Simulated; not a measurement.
# The substitutional impurity Pb_Ag in AgCl (Fm-3m) at charge 0

Wanted: the geometry of Pb_Ag at charge 0 in AgCl (Fm-3m), and the states that it brings. We take a cell of 54 host atoms with 1 Ag taken out and 1 Pb put in.

Main program and level: unnamed code; plane-wave PAW DFT, r2SCAN; relaxation and single points of a defect supercell.

### 1. The structure

The cell holds 54 atoms: 26 Ag, 27 Cl and 1 Pb. Its edges and angles: a = 11.763 Å, b = 11.763 Å, c = 11.763 Å, α = 60.0°, β = 60.0°, γ = 60.0°. It derives from AgCl (space group Fm-3m). Nearest the centre at fractional (0.667, 0.667, 0.333): Pb51 at 0.00 Å, Cl28 at 2.77 Å, Cl44 at 2.77 Å, Cl32 at 2.77 Å, Cl50 at 2.77 Å, Cl46 at 2.77 Å, Cl34 at 2.77 Å, Ag47 at 3.92 Å.

Screening for the image-charge correction: ε∞ = 5.33, ε0 = 16.41, computed on the host (DFPT, PBEsol, on the r2SCAN cell), and a cell off the functional's own equilibrium shifts the ionic part.

The cell's shortest repeat is 11.8 Å.

Spin is on, and the cell's moment is fixed at 1 μB.

### 2. Relaxing the atoms, r2SCAN

Random displacements of about 0.05 Å break the site symmetry at the start, so that the relaxation can reach a distorted minimum if there is one. Forces are taken at one point at (¼, ¼, ¼). The electron count is odd, so at least one spin is unpaired; this run locks the moment at 1 μB.

Input file q0_M1.relax/input.yaml:

```yaml
crystal:
  lattice:
    - [0.0, 8.317989, 8.317989]
    - [8.317989, 0.0, 8.317989]
    - [8.317989, 8.317989, 0.0]
  atoms:
    - { symbol: Ag, position: [0.0, 0.0, 0.0] }
    - { symbol: Cl, position: [0.16666667, 0.16666667, 0.16666667] }
    - { symbol: Ag, position: [0.0, 0.0, 0.33333333] }
    - { symbol: Cl, position: [0.16666667, 0.16666667, 0.5] }
    - { symbol: Ag, position: [0.0, 0.0, 0.66666667] }
    - { symbol: Cl, position: [0.16666667, 0.16666667, 0.83333333] }
    - { symbol: Ag, position: [0.0, 0.33333333, 0.0] }
    - { symbol: Cl, position: [0.16666667, 0.5, 0.16666667] }
    - { symbol: Ag, position: [0.0, 0.33333333, 0.33333333] }
    - { symbol: Cl, position: [0.16666667, 0.5, 0.5] }
    - { symbol: Ag, position: [0.0, 0.33333333, 0.66666667] }
    - { symbol: Cl, position: [0.16666667, 0.5, 0.83333333] }
    - { symbol: Ag, position: [0.0, 0.66666667, 0.0] }
    - { symbol: Cl, position: [0.16666667, 0.83333333, 0.16666667] }
    - { symbol: Ag, position: [0.0, 0.66666667, 0.33333333] }
    - { symbol: Cl, position: [0.16666667, 0.83333333, 0.5] }
    - { symbol: Ag, position: [0.0, 0.66666667, 0.66666667] }
    - { symbol: Cl, position: [0.16666667, 0.83333333, 0.83333333] }
    - { symbol: Ag, position: [0.33333333, 0.0, 0.0] }
    - { symbol: Cl, position: [0.5, 0.16666667, 0.16666667] }
    - { symbol: Ag, position: [0.33333333, 0.0, 0.33333333] }
    - { symbol: Cl, position: [0.5, 0.16666667, 0.5] }
    - { symbol: Ag, position: [0.33333333, 0.0, 0.66666667] }
    - { symbol: Cl, position: [0.5, 0.16666667, 0.83333333] }
    - { symbol: Ag, position: [0.33333333, 0.33333333, 0.0] }
    - { symbol: Cl, position: [0.5, 0.5, 0.16666667] }
    - { symbol: Ag, position: [0.33333333, 0.33333333, 0.33333333] }
    - { symbol: Cl, position: [0.5, 0.5, 0.5] }
    - { symbol: Ag, position: [0.33333333, 0.33333333, 0.66666667] }
    - { symbol: Cl, position: [0.5, 0.5, 0.83333333] }
    - { symbol: Ag, position: [0.33333333, 0.66666667, 0.0] }
    - { symbol: Cl, position: [0.5, 0.83333333, 0.16666667] }
    - { symbol: Ag, position: [0.33333333, 0.66666667, 0.33333333] }
    - { symbol: Cl, position: [0.5, 0.83333333, 0.5] }
    - { symbol: Ag, position: [0.33333333, 0.66666667, 0.66666667] }
    - { symbol: Cl, position: [0.5, 0.83333333, 0.83333333] }
    - { symbol: Ag, position: [0.66666667, 0.0, 0.0] }
    - { symbol: Cl, position: [0.83333333, 0.16666667, 0.16666667] }
    - { symbol: Ag, position: [0.66666667, 0.0, 0.33333333] }
    - { symbol: Cl, position: [0.83333333, 0.16666667, 0.5] }
    - { symbol: Ag, position: [0.66666667, 0.0, 0.66666667] }
    - { symbol: Cl, position: [0.83333333, 0.16666667, 0.83333333] }
    - { symbol: Ag, position: [0.66666667, 0.33333333, 0.0] }
    - { symbol: Cl, position: [0.83333333, 0.5, 0.16666667] }
    - { symbol: Ag, position: [0.66666667, 0.33333333, 0.33333333] }
    - { symbol: Cl, position: [0.83333333, 0.5, 0.5] }
    - { symbol: Ag, position: [0.66666667, 0.33333333, 0.66666667] }
    - { symbol: Cl, position: [0.83333333, 0.5, 0.83333333] }
    - { symbol: Ag, position: [0.66666667, 0.66666667, 0.0] }
    - { symbol: Cl, position: [0.83333333, 0.83333333, 0.16666667] }
    - { symbol: Pb, position: [0.66666667, 0.66666667, 0.33333333] }
    - { symbol: Cl, position: [0.83333333, 0.83333333, 0.5] }
    - { symbol: Ag, position: [0.66666667, 0.66666667, 0.66666667] }
    - { symbol: Cl, position: [0.83333333, 0.83333333, 0.83333333] }
  host:
    repeats: [3, 3, 3]
    atoms:
      - { symbol: Ag, position: [0.0, 0.0, 0.0] }
      - { symbol: Cl, position: [0.5, 0.5, 0.5] }
basis:
  ecutwfc: 500
  xc_grid: 2
hamiltonian:
  xc: r2scan
  pseudopotentials: { kind: paw, paw: { folder: soft_1 } }
kpoints:
  mp_grid: { grid: [1, 1, 1], shift: [0.25, 0.25, 0.25] }
magnetization:
  spin_polarized: true
  initial_magnetization: 1
  spin_locking: { lock_magnetization: hard }
scf:
  occupations: { method: fixed }
  max_iter: 80
output:
  forces: true
  charged_corrections:
    epsilon: 5.33
    static_epsilon: 16.41
    defect_position: [0.666667, 0.666667, 0.333333]
relax:
  f_tol: 0.02
  max_steps: 80
  random_displacement: { amplitude: 0.05, seed: 3584 }
checkpoint:
  write: "../q0_M1.relax.run"
  compress: false
  write_wavefunctions: true
  write_every: 100000
```

The run is started by

```
dft run input.yaml --threads 8 --pin off --max-ram 15073MiB --backend cpu --events-out ev --progress --plain --runs-dir out
```

Numbers of over 12 decimals in the logs are rounded to 6 here.

Output:

```text
[... repeated set-up lines and file paths are left out, and long positions are rounded to six places ...]
Warning: This run holds its total moment fixed (magnetization.spin_locking.lock_magnetization: hard) and mixes its density by anderson or broyden (scf.mixing.algorithm, typed or taken by auto). [...]
Engine: dft, aarch64-unknown-linux-gnu
Pseudopotentials: kind: paw
Pseudopotential: Ag, paw, valence charge 19, recommended cutoff 500 eV (meta_gga), soft_1/Ag.paw
Pseudopotential: Cl, paw, valence charge 7, recommended cutoff 500 eV (meta_gga), soft_1/Cl.paw
Pseudopotential: Pb, paw, valence charge 14, recommended cutoff 500 eV (meta_gga), soft_1/Pb.paw
Functional definition: r2SCAN
  parameter k0 = 0.174
  parameter k1 = 0.065
  parameter a1 = 4.9479
  exchange = r2scan_x(k0 = k0, k1 = k1, a1 = a1)
  correlation = r2scan_c
Crystal: 54 atoms, lattice volume = 1151.026 Å³
Basis set: ecut = 500 eV, 29123 PW (Γ), exchange–correlation on 180×180×180 points (8 copies of the dense FFT grid, shifted against one another)
Bands: 419, of which v1, the nominal top of the filled ones, is band 349 counted from 1 (348 counted from 0)
Symmetry: 1 space group operations
k-points: 1
Non-local potential: Ag, projectors of the file, l = 0: 3, l = 1: 2, l = 2: 2, l = 3: 1
Non-local potential: Cl, projectors of the file, l = 0: 2, l = 1: 2, l = 2: 1
Non-local potential: Pb, projectors of the file, l = 0: 2, l = 1: 2, l = 2: 2, l = 3: 1
PAW form: soft (Blöchl's): semilocal exchange-correlation on the pseudo side does not see the compensation charge
PAW frozen core: Ag, regenerated for the run's functional (the file was generated under x = pbe(κ = 0.804, μ = 0.219515), c = pbe(β = 0.066725))
PAW frozen core: Cl, regenerated for the run's functional (the file was generated under x = pbe(κ = 0.804, μ = 0.219515), c = pbe(β = 0.066725))
PAW frozen core: Pb, regenerated for the run's functional (the file was generated under x = pbe(κ = 0.804, μ = 0.219515), c = pbe(β = 0.066725))
PAW one-centre angular grid: Ag, 590 points (default); XC on 160 Gauss nodes
PAW one-centre angular grid: Cl, 302 points (default); XC on 160 Gauss nodes
PAW one-centre angular grid: Pb, 590 points (default); XC on 160 Gauss nodes
Initial density: superposition of atomic densities (chi_scale 0.1, normalization cell, long waves kept (reshape's long-wave potential 0.32 eV rms))
Starting moments: Σ|m| = 1 μB on 54 of 54 sites
Initial wavefunctions: pseudopotential atomic-orbital guess
Functional: x = r2scan, c = r2scan; τ floored in thin density (d = 2e-4 eV/Å³)
SCF iter   1: F=—  HF=-238936.459648 eV  |F-HF|=—  |Δ(HF+E_count)|=         —  Δρ=3.25e-2 (↑3.13e-2 ↓3.25e-2)  dr2=6.74e1  dr2_τ=1.92e-1  dr2_m=7.38e-3  M=1.000 μB ∫|m|=1.011 μB  β_m=1.20  ethr=3.10e-3  ⟨swp⟩=5.0  Hψ=2328  notcnv=0  defer=132
preconditioner: auto → Resta (q_TF=auto, 2.509 Å⁻¹)  ε∞=5.5  [insulator: Δε(μ)=1.122 eV  Ē_g=11.470 eV  n_scr=330 (ndim 8)  ℏωp=24.2 eV  f_vac=0.010  ε∞_Penn≈5.5]
spin=Collinear: Resta preconditioning applied to the charge; magnetization (m = ρ↑ − ρ↓) channel mixes plain (no charge-response kernel on spin).
SCF iter   2: F=—  HF=-238921.781108 eV  |F-HF|=—  |Δ(HF+E_count)|=    1.47e1  Δρ=1.68e-2 (↑1.68e-2 ↓1.67e-2)  dr2=2.27e1  dr2_τ=1.42e-1  dr2_m=4.28e-4  M=1.000 μB ∫|m|=1.050 μB  β_m=1.20  ethr=3.10e-3  ⟨swp⟩=3.0  Hψ=1245  notcnv=0  defer=134  κ⁻¹=1.0e0(r=1)
SCF iter   3: F=—  HF=-238915.595098 eV  |F-HF|=—  |Δ(HF+E_count)|=    6.19e0  Δρ=6.68e-3 (↑6.68e-3 ↓6.63e-3)  dr2=1.98e0  dr2_τ=1.11e-2  dr2_m=5.15e-4  M=1.000 μB ∫|m|=1.080 μB  β_m=1.20  ethr=3.10e-3  ⟨swp⟩=3.0  Hψ=1249  notcnv=0  defer=133  κ⁻¹=1.5e-2(r=2)
SCF iter   4: F=—  HF=-238915.473229 eV  |F-HF|=—  |Δ(HF+E_count)|=   1.22e-1  Δρ=3.70e-3 (↑3.68e-3 ↓3.70e-3)  dr2=7.53e-1  dr2_τ=2.81e-3  dr2_m=2.84e-4  M=1.000 μB ∫|m|=1.070 μB  β_m=1.20  ethr=2.84e-4  ⟨swp⟩=3.0  Hψ=940  notcnv=0  defer=137  κ⁻¹=6.6e-3(r=3)
SCF iter   5: F=—  HF=-238915.389198 eV  |F-HF|=—  |Δ(HF+E_count)|=   8.40e-2  Δρ=1.08e-3 (↑1.06e-3 ↓1.08e-3)  dr2=6.76e-2  dr2_τ=5.40e-4  dr2_m=2.53e-4  M=1.000 μB ∫|m|=1.077 μB  β_m=1.20  ethr=1.08e-4  ⟨swp⟩=6.0  Hψ=2272  notcnv=0  defer=137  κ⁻¹=1.8e-4(r=4)
SCF iter   6: F=—  HF=-238915.379134 eV  |F-HF|=—  |Δ(HF+E_count)|=   1.01e-2  Δρ=5.42e-4 (↑5.42e-4 ↓5.21e-4)  dr2=1.49e-2  dr2_τ=1.81e-4  dr2_m=4.88e-4  M=1.000 μB ∫|m|=1.082 μB  β_m=1.20  ethr=9.70e-6  ⟨swp⟩=3.0  Hψ=1431  notcnv=0  defer=137  κ⁻¹=1.3e-4(r=5)
SCF iter   7: F=—  HF=-238915.379752 eV  |F-HF|=—  |Δ(HF+E_count)|=   6.18e-4  Δρ=3.00e-4 (↑2.94e-4 ↓3.00e-4)  dr2=2.99e-3  dr2_τ=4.31e-5  dr2_m=6.13e-6  M=1.000 μB ∫|m|=1.080 μB  β_m=1.20  ethr=2.14e-6  ⟨swp⟩=4.0  Hψ=1413  notcnv=0  defer=137  κ⁻¹=2.1e-5(r=6)
SCF iter   8: F=—  HF=-238915.382640 eV  |F-HF|=—  |Δ(HF+E_count)|=   2.89e-3  Δρ=1.84e-4 (↑1.84e-4 ↓1.80e-4)  dr2=1.03e-3  dr2_τ=1.84e-5  dr2_m=5.47e-6  M=1.000 μB ∫|m|=1.078 μB  β_m=1.20  ethr=4.29e-7  ⟨swp⟩=2.0  Hψ=1057  notcnv=0  defer=137  κ⁻¹=1.3e-5(r=7)
SCF iter   9: F=—  HF=-238915.383096 eV  |F-HF|=—  |Δ(HF+E_count)|=   4.56e-4  Δρ=3.99e-5 (↑3.99e-5 ↓3.98e-5)  dr2=6.81e-5  dr2_τ=1.46e-6  dr2_m=5.84e-7  M=1.000 μB ∫|m|=1.078 μB  β_m=1.20  ethr=1.47e-7  ⟨swp⟩=2.0  Hψ=1197  notcnv=0  defer=137  κ⁻¹=1.4e-6(r=8)
SCF iter  10: F=—  HF=-238915.383098 eV  |F-HF|=—  |Δ(HF+E_count)|=   2.48e-6  Δρ=3.42e-5 (↑3.42e-5 ↓3.40e-5)  dr2=3.59e-5  dr2_τ=8.96e-7  dr2_m=2.68e-8  M=1.000 μB ∫|m|=1.078 μB  β_m=1.20  ethr=9.76e-9  ⟨swp⟩=2.0  Hψ=1167  notcnv=0  defer=137  κ⁻¹=2.2e-7(r=8)
SCF iter  11: F=—  HF=-238915.383114 eV  |F-HF|=—  |Δ(HF+E_count)|=   1.54e-5  Δρ=9.39e-6 (↑9.39e-6 ↓7.69e-6)  dr2=2.45e-6  dr2_τ=4.00e-8  dr2_m=1.96e-7  M=1.000 μB ∫|m|=1.078 μB  β_m=1.20  ethr=1.43e-9  ⟨swp⟩=2.0  Hψ=2885  notcnv=0  κ⁻¹=1.2e-6(r=8)
SCF iter  12: F=-238915.383110 eV  HF=-238915.383111 eV  |F-HF|=8.26e-7  |Δ(HF+E_count)|=   3.01e-6  Δρ=5.30e-6 (↑5.22e-6 ↓5.30e-6)  dr2=8.93e-7  dr2_τ=1.91e-8  dr2_m=1.21e-8  M=1.000 μB ∫|m|=1.078 μB  ethr=3.51e-10  ⟨swp⟩=3.0  Hψ=1800  notcnv=0
SCF 1 converged in 12 iterations: F = -238915.383110 eV  dr2 = 8.93e-7
  greatest PAW one-centre occupation: 1.002 electrons in one spin orbital (limit 2), on the Ag atom at site 48 (counted from 0), in its partial waves of l = 0
relax step   1: F+E_penalty+E_count = -238915.38310989 eV  Δ(F+E_penalty+E_count) = +0.000e0 eV  max|allowed force component| = 8.277e-1 eV/Å  Δτ_max = 0.0000 Å  (12 SCF iters, dr2 threshold 1.00e-5 eV, accepted)
[... the SCF cycles and remarks between the steps are left out from here to the last step ...]
relax step   2: F+E_penalty+E_count = -238915.70116050 eV  Δ(F+E_penalty+E_count) = -3.181e-1 eV  max|allowed force component| = 4.169e-1 eV/Å  Δτ_max = 0.1958 Å  (9 SCF iters, dr2 threshold 4.28e-5 eV, accepted)
relax step   3: F+E_penalty+E_count = -238915.83779342 eV  Δ(F+E_penalty+E_count) = -1.366e-1 eV  max|allowed force component| = 2.152e-2 eV/Å  Δτ_max = 0.0956 Å  (8 SCF iters, dr2 threshold 1.09e-5 eV, accepted)
SCF iter   1: F=—  HF=-238915.722415 eV  |F-HF|=—  |Δ(HF+E_count)|=         —  Δρ=5.50e-4 (↑5.47e-4 ↓5.50e-4)  dr2=1.57e-2  dr2_τ=5.61e-2  dr2_m=3.28e-6  M=1.000 μB ∫|m|=1.075 μB  β_m=1.20  ethr=2.18e-5  ⟨swp⟩=5.0  Hψ=1969  notcnv=0  defer=136
SCF iter   2: F=—  HF=-238915.836768 eV  |F-HF|=—  |Δ(HF+E_count)|=   1.14e-1  Δρ=2.80e-4 (↑2.80e-4 ↓2.80e-4)  dr2=3.41e-3  dr2_τ=4.91e-5  dr2_m=1.76e-7  M=1.000 μB ∫|m|=1.075 μB  β_m=1.20  ethr=2.26e-6  ⟨swp⟩=2.5  Hψ=1635  notcnv=0  defer=137  κ⁻¹=1.0e0(r=1)
SCF iter   3: F=—  HF=-238915.836522 eV  |F-HF|=—  |Δ(HF+E_count)|=   2.46e-4  Δρ=1.67e-4 (↑1.66e-4 ↓1.67e-4)  dr2=1.11e-3  dr2_τ=1.35e-5  dr2_m=2.05e-8  M=1.000 μB ∫|m|=1.075 μB  β_m=1.20  ethr=4.90e-7  ⟨swp⟩=2.5  Hψ=1357  notcnv=0  defer=136  κ⁻¹=1.1e-2(r=2)
SCF iter   4: F=—  HF=-238915.836338 eV  |F-HF|=—  |Δ(HF+E_count)|=   1.84e-4  Δρ=4.56e-5 (↑4.56e-5 ↓4.54e-5)  dr2=2.98e-5  dr2_τ=6.70e-7  dr2_m=1.61e-8  M=1.000 μB ∫|m|=1.075 μB  β_m=1.20  ethr=1.60e-7  ⟨swp⟩=2.0  Hψ=1357  notcnv=0  defer=126  κ⁻¹=2.0e-4(r=3)
SCF iter   5: F=—  HF=-238915.838695 eV  |F-HF|=—  |Δ(HF+E_count)|=   2.36e-3  Δρ=2.81e-5 (↑2.81e-5 ↓2.80e-5)  dr2=1.33e-5  dr2_τ=3.19e-7  dr2_m=3.05e-9  M=1.000 μB ∫|m|=1.075 μB  β_m=1.20  ethr=4.27e-9  ⟨swp⟩=2.0  Hψ=982  notcnv=0  defer=126  κ⁻¹=4.1e-5(r=4)
SCF iter   6: F=—  HF=-238915.838701 eV  |F-HF|=—  |Δ(HF+E_count)|=   6.05e-6  Δρ=4.10e-6 (↑4.03e-6 ↓4.10e-6)  dr2=9.70e-7  dr2_τ=9.42e-9  dr2_m=6.07e-9  M=1.000 μB ∫|m|=1.075 μB  β_m=1.20  ethr=1.91e-9  ⟨swp⟩=2.0  Hψ=1389  notcnv=0  defer=126  κ⁻¹=2.3e-6(r=5)
SCF iter   7: F=—  HF=-238915.838701 eV  |F-HF|=—  |Δ(HF+E_count)|=   6.14e-8  Δρ=3.36e-6 (↑3.31e-6 ↓3.36e-6)  dr2=5.10e-7  dr2_τ=4.91e-9  dr2_m=1.91e-9  M=1.000 μB ∫|m|=1.075 μB  β_m=1.20  ethr=1.39e-10  ⟨swp⟩=2.0  Hψ=1106  notcnv=0  defer=126  κ⁻¹=1.5e-6(r=6)
SCF iter   8: F=—  HF=-238915.838701 eV  |F-HF|=—  |Δ(HF+E_count)|=   2.00e-7  Δρ=1.46e-6 (↑1.46e-6 ↓1.32e-6)  dr2=6.66e-8  dr2_τ=1.06e-9  dr2_m=2.03e-9  M=1.000 μB ∫|m|=1.075 μB  β_m=1.20  ethr=1.43e-11  ⟨swp⟩=2.0  Hψ=2790  notcnv=0  κ⁻¹=3.8e-7(r=7)
SCF iter   9: F=-238915.838701 eV  HF=-238915.838701 eV  |F-HF|=1.82e-8  |Δ(HF+E_count)|=   3.49e-8  Δρ=6.40e-7 (↑6.22e-7 ↓6.40e-7)  dr2=1.39e-8  dr2_τ=1.33e-10  dr2_m=3.79e-10  M=1.000 μB ∫|m|=1.075 μB  ethr=9.56e-12  ⟨swp⟩=3.0  Hψ=2023  notcnv=0
SCF 4 converged in 9 iterations: F = -238915.838701 eV  dr2 = 1.39e-8
relax step   4: F+E_penalty+E_count = -238915.83870126 eV  Δ(F+E_penalty+E_count) = -9.078e-4 eV  max|allowed force component| = 1.344e-2 eV/Å  Δτ_max = 0.0203 Å  (9 SCF iters, accepted)
NSCF: frozen V_eff on 1 k-points
the band table was solved once a step of the walk had ended and its energy, with any forces and stress, was formed, with the checks that follow a solve (3417 applications of the Hamiltonian). They found nothing against the state; [...]
iter 1 solved again at ethr=2.00e-12 eV; its pass at ethr=3.10e-3 eV (dr2=1.39e-8 eV) is discarded
SCF iter   1: F=—  HF=-238915.838701 eV  |F-HF|=—  |Δ(HF+E_count)|=         —  Δρ=6.39e-7 (↑6.22e-7 ↓6.39e-7)  dr2=1.38e-8  dr2_τ=1.33e-10  dr2_m=3.79e-10  M=1.000 μB ∫|m|=1.075 μB  β_m=1.20  ethr=2.00e-12  ⟨swp⟩=2.0  Hψ=2940  notcnv=0
SCF iter   2: F=-238915.838701 eV  HF=-238915.838701 eV  |F-HF|=1.22e-9  |Δ(HF+E_count)|=   1.30e-8  Δρ=4.24e-7 (↑4.23e-7 ↓4.24e-7)  dr2=7.41e-9  dr2_τ=4.87e-11  dr2_m=3.65e-11  M=1.000 μB ∫|m|=1.075 μB  ethr=1.99e-12  ⟨swp⟩=2.0  Hψ=1543  notcnv=0
SCF 5 converged in 2 iterations: F = -238915.838701 eV  dr2 = 7.41e-9
NSCF: frozen V_eff on 1 k-points
the band table was solved once a step of the walk had ended and its energy, with any forces and stress, was formed, with the checks that follow a solve (2336 applications of the Hamiltonian). They found nothing against the state; [...]
SCF converged after 2 iterations
Stability not checked: this state was not tested for a lower state beside it, because the mixer in use, unlike msr1, does not test its closes by its own steps (another_mixer; see scf.mixing.algorithm and scf.lower_state_search)
Magnetization: 1.0000 μB (349.0000 up, 348.0000 down)
Absolute magnetization: 1.0951 μB (∫|ρ↑−ρ↓|, with the PAW one-centre terms)
Spin contamination: 0.0002 ħ² per cell (⟨S²⟩ above its minimum at these occupations)
Per-site moments (μB) at R_I (Å): [(0.00644799, 1.122195), (0.00745591, 1.126385), (0.010236, 1.146633), [... 51 left out ...]
Free energy (F): -238915.838701 eV
Harris-Foulkes:  -238915.838701 eV  (|F-HF|=1.22e-9)
Internal energy: -238915.838701 eV  (E = F + TS)
E sigma→0 (E₀):  -238915.838701 eV
Fermi energy:    9.737820 (↑ 9.737820, ↓ 7.776641) eV
--- Per-component energies (eV) ---
  E_band       = -9967.472348
  E_kinetic    = 16646.252142
  E_local      = -82266.459184  (includes V_loc(G=0)·N_el)
  E_nonlocal   = 2078.693646
  E_hartree    = 38142.641638
  E_xc         = -6878.756808
  E_vxc        = -9312.557864  (∫ρ·V_xc dr)
  E_paw        = -131934.290062  (= ΣΔE_a)
  E_vpaw       = -13998.121342  (= ΣTr[D̂ρ^β])
  E_aug_tail   = 0.004607  (compensation charges beyond the density's cutoff)
  E_vtau       = 599.431300  (kinetic-family band-sum trace: ∫τ·v_τ [+ j·A + Jᵃ·Aᵃ] dr)
  E_ewald      = -74687.965049
  E_core_change = -15.959632  (= ΣΔE_core)
  E_smearing   = -0.000000  (= −TS)
  E_closure    = -0.000000  (closes the sum)
  Σ components = -238915.838701   (vs F -238915.838701, Δ=0.00e0)
--- Forces (eV/Å), atoms counted from 1 ---
  atom   1  Ag     0.00379662     0.00544057     0.00084366
  atom   2  Cl    -0.00217333    -0.00204985     0.00092357
  [... 25 atoms left out ...]
  atom  28  Cl    -0.00713751    -0.01203258    -0.00059466
  [... 3 atoms left out ...]
  atom  32  Cl    -0.01243506     0.00136587    -0.01256049
  [... 1 atom left out ...]
  atom  34  Cl    -0.00103399     0.01343278     0.00650755
  atom  35  Ag    -0.00032525     0.00003778     0.00103710
  [... 8 atoms left out ...]
  atom  44  Cl     0.00105645    -0.01164636    -0.00683610
  [... 1 atom left out ...]
  atom  46  Cl     0.01295033    -0.00080725     0.01117730
  atom  47  Ag     0.00087185     0.00087698    -0.00083383
  [... 2 atoms left out ...]
  atom  50  Cl     0.00642165     0.01160268    -0.00072888
  atom  51  Pb     0.00108021     0.00071931    -0.00032653
  [... 1 atom left out ...]
  atom  53  Ag    -0.00164229    -0.00092621    -0.00068751
  [... 1 atom left out ...]
  max |Σ_I F_I| component: 8.39e-4 eV/Å
--- Band table (eV) ---
  k-point 0 ↑: bands = ["-84.2531", "-84.2529", "-84.2529", "-84.2526", [... 411 left out ...] "16.4671", "16.4738", "16.5059", "16.5074"]
  k-point 0 ↓: bands = ["-84.2535", "-84.2533", "-84.2533", "-84.2530", [... 411 left out ...] "16.4949", "16.5017", "16.5225", "16.5238"]
--- Relaxed structure (4 steps of the walk, 4 accepted, 0 SCFs on fresh bases) ---
  F+E_penalty+E_count = -238915.83870126 eV   max|allowed force component| = 1.344e-2 eV/Å
  atoms:
    - { symbol: Ag, position: [0.003993, 0.002854, -0.002600] }
    - { symbol: Cl, position: [0.167244, 0.165839, 0.163680] }
    [... 25 atoms left out ...]
    - { symbol: Cl, position: [0.496267, 0.494202, 0.506297] }
    [... 3 atoms left out ...]
    - { symbol: Cl, position: [0.495850, 0.839783, 0.161286] }
    [... 1 atom left out ...]
    - { symbol: Cl, position: [0.494318, 0.838467, 0.504478] }
    - { symbol: Ag, position: [0.326116, 0.666180, 0.674691] }
    [... 8 atoms left out ...]
    - { symbol: Cl, position: [0.840609, 0.493990, 0.161839] }
    [... 1 atom left out ...]
    - { symbol: Cl, position: [0.839651, 0.492780, 0.504612] }
    - { symbol: Ag, position: [0.668094, 0.324879, 0.674275] }
    [... 2 atoms left out ...]
    - { symbol: Cl, position: [0.839010, 0.838513, 0.159756] }
    - { symbol: Pb, position: [0.667649, 0.666328, 0.333048] }
    [... 1 atom left out ...]
    - { symbol: Ag, position: [0.667188, 0.665995, 0.672685] }
    [... 1 atom left out ...]
```

Run time: 8.4 min. Hardware: 8 threads of Arm Neoverse N1, shared host; peak memory 7.1 GiB; 60 min of CPU time.

[end of part 1 of 2]

[Logs are printed without paths, hosts, clocks, repeated set-up lines and the standing remarks that a program may print on its own settings, such as how far it seeks lower states.]

[Hosts, paths, dates, database ids (printed as entryN), source tags and the programs' standing remarks are cut or masked in the printed files.]

[A defect's name tells the site on which it was built; relaxed atoms can leave that site.]

[For some hosts the program warned that the k-mesh of the response run may be too coarse for force constants and the static dielectric constant; such warnings are not shown here.]
